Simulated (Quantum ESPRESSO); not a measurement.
# AgCl (Fm-3m): functionals and potentials for phonons, part 2 of 4

How much do the vibrations of AgCl (Fm-3m) move from one level of theory to another?

Quantum ESPRESSO 7.5; DFT LDA, scalar-relativistic, plane waves, PseudoDojo norm-conserving pseudopotentials.

So far. Step 2 (A probe with smearing): A gap of 0.61 eV opens on this mesh, so the crystal is taken as an insulator; the start stands at -5.5 GPa. Step 4 (Ground state): The cell stands at -0.014 GPa, close enough for phonons.

### Step 5. Zone-centre response

At q = 0 one unit cell holds all displacements; symmetry groups them into irreducible representations that are solved one by one. The response to a field gives ε∞ and the Born charges, which polar modes need.

ph.in

```
phonons
 &inputph
    prefix='x',
    outdir='./tmp',
    fildyn='g.dyn',
    tr2_ph=1.0d-18,
    epsil=.true.,
 /
0.000000000000 0.000000000000 0.000000000000
```

Command:

```
> OMP_NUM_THREADS=1 mpirun -n 4 ph.x -nk 4 -in ph.in > ph.out
```

What it wrote:

```text
[banners, grids, parts of the stress and lines that vanish by symmetry left out]
[banner, memory and clock lines left out]
Program PHONON v.7.5

     ./tmp/x.save/

     IMPORTANT: XC functional enforced from input :
     Exchange-correlation= PW
                           (   1   4   0   0   0   0   0)
     Any further DFT definition will be discarded
     Please, verify this is what you really want

     G-vector sticks info

     Reading collected, re-writing distributed wavefunctions in ./tmp/

     Number and degeneracy of irreps per q-point
       N         xq(1)         xq(2)         xq(3)   N irreps
       1   0.000000000   0.000000000   0.000000000       2
        3   3

     Calculation of q =    0.0000000   0.0000000   0.0000000

     phonons

     bravais-lattice index     =            0
     lattice parameter (alat)  =       7.1548  a.u.
     unit-cell volume          =     258.9874 (a.u.)^3
     number of atoms/cell      =            2
     number of atomic types    =            2
     kinetic-energy cut-off    =      86.0000  Ry
     charge density cut-off    =     344.0000  Ry
     convergence threshold     =      1.0E-18
     beta                      =       0.7000
     number of iterations used =            4
     Exchange-correlation= PW
                           (   1   4   0   0   0   0   0)

     celldm(1)=    7.15481  celldm(2)=    0.00000  celldm(3)=    0.00000
     celldm(4)=    0.00000  celldm(5)=    0.00000  celldm(6)=    0.00000

     crystal axes: (cart. coord. in units of alat)
               a(1) = (  0.0000  0.7071  0.7071 )
               a(2) = (  0.7071  0.0000  0.7071 )
               a(3) = (  0.7071  0.7071  0.0000 )

     reciprocal axes: (cart. coord. in units 2 pi/alat)
               b(1) = ( -0.7071  0.7071  0.7071 )
               b(2) = (  0.7071 -0.7071  0.7071 )
               b(3) = (  0.7071  0.7071 -0.7071 )

     Atoms inside the unit cell:

     Cartesian axes

     site n.  atom      mass           positions (alat units)
        1  Ag    107.8682   tau(    1) = (    0.00000    0.00000    0.00000  )
        2  Cl     35.4500   tau(    2) = (    0.70711    0.70711    0.70711  )

     Computing dynamical matrix for
                    q = (   0.0000000   0.0000000   0.0000000 )

     49 Sym.Ops. (with q -> -q+G )

     G cutoff =  446.0612  (  27941 G-vectors)     FFT grid: ( 45, 45, 45)
     number of k points=    29
                       cart. coord. in units 2pi/alat
        k(    1) = (   0.0000000   0.0000000   0.0000000), wk =   0.0039062
        k(    2) = (   0.0883883   0.0883883  -0.0883883), wk =   0.0312500
        k(    3) = (   0.1767767   0.1767767  -0.1767767), wk =   0.0312500
        [... further k-points left out ...]

     PseudoPot. # 1 for Ag read from file:
     ./pseudo/Ag.upf
     Pseudo is Norm-conserving + core correction, Zval = 19.0
     Using radial grid of 1484 points,  6 beta functions with:
                l(1) =   0
                l(2) =   0
                l(3) =   1
                l(4) =   1
                l(5) =   2
                l(6) =   2

     PseudoPot. # 2 for Cl read from file:
     ./pseudo/Cl.upf
     Pseudo is Norm-conserving + core correction, Zval =  7.0
     Using radial grid of 1016 points,  6 beta functions with:
                l(1) =   0
                l(2) =   0
                l(3) =   1
                l(4) =   1
                l(5) =   2
                l(6) =   2

     Mode symmetry, O_h (m-3m)  point group:

     Electric field:
     Dielectric constant
     Born effective charges as d Force / d E

     Atomic displacements:
     There are    2 irreducible representations

     Representation     1      3 modes -  To be done

     Representation     2      3 modes -  To be done

     Alpha used in Ewald sum =   2.8000

     Electric Fields Calculation

      iter #   1   av.it.:   8.7
      thresh= 1.000E-02 alpha_mix =  0.700 |ddv_scf|^2 =  7.097E-08

      iter #   2   av.it.:  16.4
      thresh= 2.664E-05 alpha_mix =  0.700 |ddv_scf|^2 =  6.778E-09

      iter #   3   av.it.:  16.0
      thresh= 8.233E-06 alpha_mix =  0.700 |ddv_scf|^2 =  1.845E-10

      iter #   4   av.it.:  16.0
      thresh= 1.358E-06 alpha_mix =  0.700 |ddv_scf|^2 =  5.269E-12

      iter #   5   av.it.:  16.4
      thresh= 2.295E-07 alpha_mix =  0.700 |ddv_scf|^2 =  8.084E-14

      iter #   6   av.it.:  15.8
      thresh= 2.843E-08 alpha_mix =  0.700 |ddv_scf|^2 =  3.902E-15

      iter #   7   av.it.:  15.8
      thresh= 6.246E-09 alpha_mix =  0.700 |ddv_scf|^2 =  2.675E-18

      iter #   8   av.it.:  16.6
      thresh= 1.635E-10 alpha_mix =  0.700 |ddv_scf|^2 =  1.093E-19

     End of electric fields calculation

          Dielectric constant in cartesian axis

          (       5.877301079      -0.000000000      -0.000000000 )
          (      -0.000000000       5.877301079      -0.000000000 )
          (      -0.000000000      -0.000000000       5.877301079 )

          Effective charges (d Force / dE) in cartesian axis without acoustic sum rule applied (asr)

           atom    1  Ag    Mean Z*:        1.41566
      Ex  (        1.41566        0.00000        0.00000 )
      Ey  (        0.00000        1.41566        0.00000 )
      Ez  (       -0.00000        0.00000        1.41566 )
           atom    2  Cl    Mean Z*:       -1.41991
      Ex  (       -1.41991        0.00000        0.00000 )
      Ey  (        0.00000       -1.41991        0.00000 )
      Ez  (        0.00000        0.00000       -1.41991 )

          Effective charges Sum: Mean:       -0.00425
             -0.00425        0.00000        0.00000
              0.00000       -0.00425        0.00000
              0.00000        0.00000       -0.00425

          Effective charges (d Force / dE) in cartesian axis with asr applied:
           atom    1  Ag    Mean Z*:        1.41779
      E*x (        1.41779        0.00000       -0.00000 )
      E*y (       -0.00000        1.41779        0.00000 )
      E*z (       -0.00000       -0.00000        1.41779 )
           atom    2  Cl    Mean Z*:       -1.41779
      E*x (       -1.41779       -0.00000        0.00000 )
      E*y (        0.00000       -1.41779       -0.00000 )
      E*z (        0.00000        0.00000       -1.41779 )

     Representation #   1 modes #   1   2   3

     Self-consistent Calculation

      iter #   1   av.it.:   8.4
      thresh= 1.000E-02 alpha_mix =  0.700 |ddv_scf|^2 =  2.460E-07

      iter #   2   av.it.:  16.4
      thresh= 4.960E-05 alpha_mix =  0.700 |ddv_scf|^2 =  4.046E-08

      iter #   3   av.it.:  16.2
      thresh= 2.012E-05 alpha_mix =  0.700 |ddv_scf|^2 =  3.373E-10

      iter #   4   av.it.:  16.2
      thresh= 1.837E-06 alpha_mix =  0.700 |ddv_scf|^2 =  4.064E-12

      iter #   5   av.it.:  16.6
      thresh= 2.016E-07 alpha_mix =  0.700 |ddv_scf|^2 =  1.883E-13

      iter #   6   av.it.:  16.3
      thresh= 4.339E-08 alpha_mix =  0.700 |ddv_scf|^2 =  2.782E-16

[...]
End of self-consistent calculation

     Convergence has been achieved

     Representation #   2 modes #   4   5   6

     Self-consistent Calculation

[...]
iter #   2   av.it.:  17.2
      thresh= 2.490E-04 alpha_mix =  0.700 |ddv_scf|^2 =  9.104E-07

      iter #   3   av.it.:  16.8
      thresh= 9.542E-05 alpha_mix =  0.700 |ddv_scf|^2 =  4.035E-09

      iter #   4   av.it.:  17.1
      thresh= 6.352E-06 alpha_mix =  0.700 |ddv_scf|^2 =  1.721E-10

      iter #   5   av.it.:  17.4
      thresh= 1.312E-06 alpha_mix =  0.700 |ddv_scf|^2 =  2.276E-13

      iter #   6   av.it.:  17.3
      thresh= 4.771E-08 alpha_mix =  0.700 |ddv_scf|^2 =  5.150E-15

      iter #   7   av.it.:  17.1
      thresh= 7.176E-09 alpha_mix =  0.700 |ddv_scf|^2 =  1.869E-17

      iter #   8   av.it.:  16.9
      thresh= 4.323E-10 alpha_mix =  0.700 |ddv_scf|^2 =  9.319E-19

     End of self-consistent calculation

     Convergence has been achieved

     Number of q in the star =    1
     List of q in the star:
          1   0.000000000   0.000000000   0.000000000

          Dielectric constant in cartesian axis

          (       5.877301079      -0.000000000      -0.000000000 )
          (      -0.000000000       5.877301079      -0.000000000 )
          (      -0.000000000      -0.000000000       5.877301079 )

          Effective charges (d Force / dE) in cartesian axis without acoustic sum rule applied (asr)

           atom    1  Ag    Mean Z*:        1.41566
      Ex  (        1.41566        0.00000        0.00000 )
      Ey  (        0.00000        1.41566        0.00000 )
      Ez  (       -0.00000        0.00000        1.41566 )
           atom    2  Cl    Mean Z*:       -1.41991
      Ex  (       -1.41991        0.00000        0.00000 )
      Ey  (        0.00000       -1.41991        0.00000 )
      Ez  (        0.00000        0.00000       -1.41991 )

          Effective charges Sum: Mean:       -0.00425
             -0.00425        0.00000        0.00000
              0.00000       -0.00425        0.00000
              0.00000        0.00000       -0.00425

          Effective charges (d Force / dE) in cartesian axis with asr applied:
           atom    1  Ag    Mean Z*:        1.41779
      E*x (        1.41779        0.00000       -0.00000 )
      E*y (       -0.00000        1.41779        0.00000 )
      E*z (       -0.00000       -0.00000        1.41779 )
           atom    2  Cl    Mean Z*:       -1.41779
      E*x (       -1.41779       -0.00000        0.00000 )
      E*y (        0.00000       -1.41779       -0.00000 )
      E*z (        0.00000        0.00000       -1.41779 )

     Diagonalizing the dynamical matrix

     q = (    0.000000000   0.000000000   0.000000000 )

 **************************************************************************
     freq (    1) =      -0.041795 [THz] =      -1.394118 [cm-1]
     freq (    2) =      -0.041795 [THz] =      -1.394118 [cm-1]
     freq (    3) =      -0.041795 [THz] =      -1.394118 [cm-1]
     freq (    4) =       3.906544 [THz] =     130.308291 [cm-1]
     freq (    5) =       3.906544 [THz] =     130.308291 [cm-1]
     freq (    6) =       3.906544 [THz] =     130.308291 [cm-1]
 **************************************************************************

     Mode symmetry, O_h (m-3m)  point group:

     freq (   1-   3) =         -1.4  [cm-1]   --> T_1u G_15  G_4- I
     freq (   4-   6) =        130.3  [cm-1]   --> T_1u G_15  G_4- I
```

It took 3.9 min on 4 MPI ranks of Intel Xeon at 2.70GHz, shared host; 15 min of CPU time.

This step gave:

| Quantity | Value |
| --- | --- |
| miss of the charge sum rule | 0.004250 e |
| largest acoustic frequency at the zone centre before the sum rule | -1.39 cm⁻¹ |
| highest optical zone-centre mode (no LO-TO term) | 130.3 cm⁻¹ |
| lowest optical zone-centre mode | 130.3 cm⁻¹ |
| mean high-frequency dielectric constant | 5.877 |
| largest Born charge in size (third of the trace) | 1.420 e |

Born charge (rows field, columns displacement), before the sum rule (e), principal values of the symmetric part by kind of site:

```csv
atom,atoms with these values,low,middle,high,mean
Ag1,1,1.42,1.42,1.42,1.42
Cl2,1,-1.42,-1.42,-1.42,-1.42
```

In full for Ag1:

```
1.42 0.00 0.00
0.00 1.42 0.00
0.00 0.00 1.42
```

High-frequency dielectric tensor:

```
5.88 0.00 0.00
0.00 5.88 0.00
0.00 0.00 5.88
```

The acoustic modes at Γ come out as far as 1.4 cm⁻¹ from zero, where they should vanish, a small numerical error; the Born charges miss their sum rule by 0.0043 e, which is good.

### Step 6. Modes with the sum rule

A rigid shift of the crystal must cost nothing, but grids and finite bases break this; the acoustic sum rule is imposed before the matrix is diagonalised again. With Born charges the intensities follow, and the static dielectric tensor.

dynmat.in

```
 &input
    fildyn='g.dyn',
    asr='simple',
    fileig='dynmat.eig',
    lperm=.true.,
 /
```

Command:

```
> dynmat.x -in dynmat.in > dynmat.out
```

What it wrote:

```text
[banner, memory and clock lines left out]
Program DYNMAT v.7.5

     Reading Dynamical Matrix from file g.dyn
     ...Force constants read
     ...epsilon and Z* read
     A direction for q was not specified:TO-LO splitting will be absent

     Polarizability (A^3 units)
     multiply by 0.380841 for Clausius-Mossotti correction
        14.895384   -0.000000   -0.000000
        -0.000000   14.895384   -0.000000
        -0.000000   -0.000000   14.895384

     IR activities are in (D/A)^2/amu units

# mode   [cm-1]    [THz]      IR
    1      0.00    0.0000    0.0000
    2      0.00    0.0000    0.0000
    3      0.00    0.0000    0.0000
    4    130.32    3.9070    1.7381
    5    130.32    3.9070    1.7381
    6    130.32    3.9070    1.7381

Electronic dielectric permittivity tensor (relative, adimensional)
         5.877301   -0.000000   -0.000000
        -0.000000    5.877301   -0.000000
        -0.000000   -0.000000    5.877301

 ... with zone-center polar mode contributions
        11.564687    0.000000    0.000000
         0.000000   11.564687    0.000000
         0.000000    0.000000   11.564687
```

Elapsed: 0.73 s, on 1 thread.

This step gave:

- mean static dielectric constant: 11.56

Unit eigenvectors of the mass-weighted matrix after the sum rule; no LO-TO term. The modes at Γ (shares of kinetic energy by element, %):

| mode | frequency (cm⁻¹) | symmetry | Ag % | Cl % |
| --- | --- | --- | --- | --- |
| 1 | 0.0 | acoustic | 75 | 25 |
| 2 | 0.0 | acoustic | 75 | 25 |
| 3 | 0.0 | acoustic | 75 | 25 |
| 4 | 130.3 | T1u | 25 | 75 |
| 5 | 130.3 | T1u | 25 | 75 |
| 6 | 130.3 | T1u | 25 | 75 |

Displacements in mode 5 (130.3 cm⁻¹), the largest set to 1:
```
Ag1  0.00  0.00 -0.33
Cl2  0.00  0.00  1.00
```

Degenerate modes summed, no LO-TO term. Lines of the infrared spectrum (strongest = 100):

```csv
position (cm⁻¹),lines merged,label,"IR intensity, relative"
130,3,T1u,100
```

Static dielectric tensor (ions relaxed, fixed cell):

```
11.56  0.00  0.00
 0.00 11.56  0.00
 0.00  0.00 11.56
```

The rule moves no optical mode by more than 0.1 cm⁻¹.

### Step 7. Modes along a direction of q (1 0 0)

A longitudinal polar mode sets up a macroscopic field that stiffens it; the term hangs on the direction from which q goes to zero.

dynmat.in

```
 &input
    fildyn='g.dyn',
    asr='simple',
    fileig='dynmat.eig',
    q(1)=1.0,
    q(2)=0.0,
    q(3)=0.0,
 /
```

Command:

```
> dynmat.x -in dynmat.in > dynmat.out
```

What it wrote:

```text
[banner, memory and clock lines left out]
Program DYNMAT v.7.5

     Reading Dynamical Matrix from file g.dyn
     ...Force constants read
     ...epsilon and Z* read

     Polarizability (A^3 units)
     multiply by 0.380841 for Clausius-Mossotti correction
        14.895384   -0.000000   -0.000000
        -0.000000   14.895384   -0.000000
        -0.000000   -0.000000   14.895384

     IR activities are in (D/A)^2/amu units

# mode   [cm-1]    [THz]      IR
    1      0.00    0.0000    0.0000
    2      0.00    0.0000    0.0000
    3      0.00    0.0000    0.0000
    4    130.32    3.9070    1.7381
    5    130.32    3.9070    1.7381
    6    182.81    5.4805    1.7381
```

The job ended after 0.68 s (1 thread).

This step gave:

* highest mode moved by the LO-TO term: 182.8 cm⁻¹

Zone-centre frequencies as printed; negative means imaginary. Modes:

```
mode  frequency (cm⁻¹)
   1                 0
   2                 0
   3                 0
   4             130.3
   5             130.3
   6             182.8
```

The field moves one mode, from 130 to 183 cm⁻¹; the others stay.

### Step 8. Relaxing the cell and atoms, PBE, PseudoDojo NC

Each level has its own equilibrium cell, and frequencies belong to that cell.

The potential files change with the level, under the same file names as before.

This step: DFT PBE, scalar-relativistic, plane waves, PseudoDojo norm-conserving pseudopotentials (Quantum ESPRESSO 7.5).

relax.in

```
 &control
    calculation='vc-relax',
    prefix='x',
    outdir='./tmp',
    pseudo_dir='./pseudo',
    tprnfor=.true.,
    tstress=.true.,
    forc_conv_thr=2.0d-05,
    etot_conv_thr=1.0d-07,
    nstep=40,
 /
 &system
    ibrav=0,
    nat=2,
    ntyp=2,
    ecutwfc=98,
    occupations='fixed',
    nbnd=15,
 /
 &electrons
    conv_thr=1.0d-11,
    mixing_beta=0.7,
    electron_maxstep=100,
 /
 &ions
 /
 &cell
    press_conv_thr=0.2,
 /
ATOMIC_SPECIES
 Ag    107.8682  Ag.upf
 Cl     35.4500  Cl.upf
CELL_PARAMETERS angstrom
     0.000000000    2.677219623    2.677219623
     2.677219623    0.000000000    2.677219623
     2.677219623    2.677219623    0.000000000
ATOMIC_POSITIONS crystal
 Ag     0.000000000   0.000000000   0.000000000
 Cl     0.500000000   0.500000000   0.500000000
K_POINTS automatic
 8 8 8 0 0 0
```

Command:

```
> OMP_NUM_THREADS=1 mpirun -n 4 pw.x -nk 4 -in relax.in > relax.out
```

What it wrote:

```text
[banners, grids, parts of the stress and lines that vanish by symmetry left out]
[banner, memory and clock lines left out]
Program PWSCF v.7.5

[...]
kinetic-energy cutoff     =      98.0000  Ry
     charge density cutoff     =     392.0000  Ry
     scf convergence threshold =      1.0E-11
[...]
energy convergence thresh.=      1.0E-07
     force convergence thresh. =      2.0E-05
     press convergence thresh. =      2.0E-01
     Exchange-correlation= PBE
                           (   1   4   3   4   0   0   0)
[...]
48 Sym. Ops., with inversion, found
[...]
number of k points=    29
[...]
End of self-consistent calculation
[...]
highest occupied, lowest unoccupied level (ev):    10.0376   10.9512
!    total energy              =    -342.88805093 Ry
[...]
convergence has been achieved in   9 iterations
[...]
kinetic-energy cutoff     =      98.0000  Ry
     charge density cutoff     =     392.0000  Ry
     scf convergence threshold =      1.0E-13
[...]
press convergence thresh. =      2.0E-01
     Exchange-correlation= PBE
                           (   1   4   3   4   0   0   0)
[...]
48 Sym. Ops., with inversion, found
[...]
number of k points=    29
[...]
End of self-consistent calculation
[...]
highest occupied, lowest unoccupied level (ev):     7.5626    8.4866
!    total energy              =    -342.89782167 Ry
[...]
convergence has been achieved in  11 iterations
[...]
atom    1 type  1   force =     0.00000000    0.00000000    0.00000000
     atom    2 type  2   force =    -0.00000000    0.00000000    0.00000000
     Total force =     0.000000     Total SCF correction =     0.000000
[...]
total   stress  (Ry/bohr**3)                   (kbar)     P=       -0.02
[...]
XML data file, charge density, pseudopotentials, collected wavefunctions
```

The job ended after 70 s (4 MPI ranks; 4.7 min of CPU time).

The steps of the relaxation:

```
step  energy less that of the first step (eV)  largest force (eV/Å)  pressure (GPa)  volume (Å³)
   1                                   0.0000                0.0000            8.53        38.38
   2                                  -0.0722                0.0000            5.27        40.07
   3                                  -0.1174                0.0000            2.41        41.99
   4                                  -0.1324                0.0000            0.39        43.76
   5                                  -0.1328                0.0000            0.04        44.11
   6                                  -0.1329                0.0000            0.00        44.15
   7                                  -0.1329                0.0000            0.00        44.15
   8                                  -0.1329                0.0000            0.00        44.15
```

```
conventional cell, symmetrised  before  after   change
                         a (Å)   5.354  5.611   +4.8 %
                         b (Å)   5.354  5.611   +4.8 %
                         c (Å)   5.354  5.611   +4.8 %
              volume (Å³/atom)   19.19  22.08  +15.0 %
```

The relaxed structure:

```cif
data_structure
_symmetry_space_group_name_H-M 'P 1'
_symmetry_Int_Tables_number 1
_cell_length_a 3.9672
_cell_length_b 3.9672
_cell_length_c 3.9672
_cell_angle_alpha 60.000
_cell_angle_beta 60.000
_cell_angle_gamma 60.000
_cell_volume 44.15
loop_
_atom_site_label
_atom_site_type_symbol
_atom_site_fract_x
_atom_site_fract_y
_atom_site_fract_z
_atom_site_occupancy
Ag1 Ag 0.00000 0.00000 0.00000 1
Cl2 Cl 0.50000 0.50000 0.50000 1
```

This step gave:

```yaml
volume_per_atom: 22.08 Å³
pressure: -0.002 GPa
gap_on_the_k_mesh: 0.9240 eV
```

The volume changes by +15.0 % from the cell with which this run began.

(Part 2 of 4 ends here.)

[Host names and launcher messages were left out of these logs when they were recorded.]

[Logs are printed without paths, hosts, clocks, repeated set-up lines and the standing remarks that a program may print on its own settings, such as how far it seeks lower states.]

[Hosts, paths, dates, database ids (printed as entryN), source tags and the programs' standing remarks are cut or masked in the printed files.]
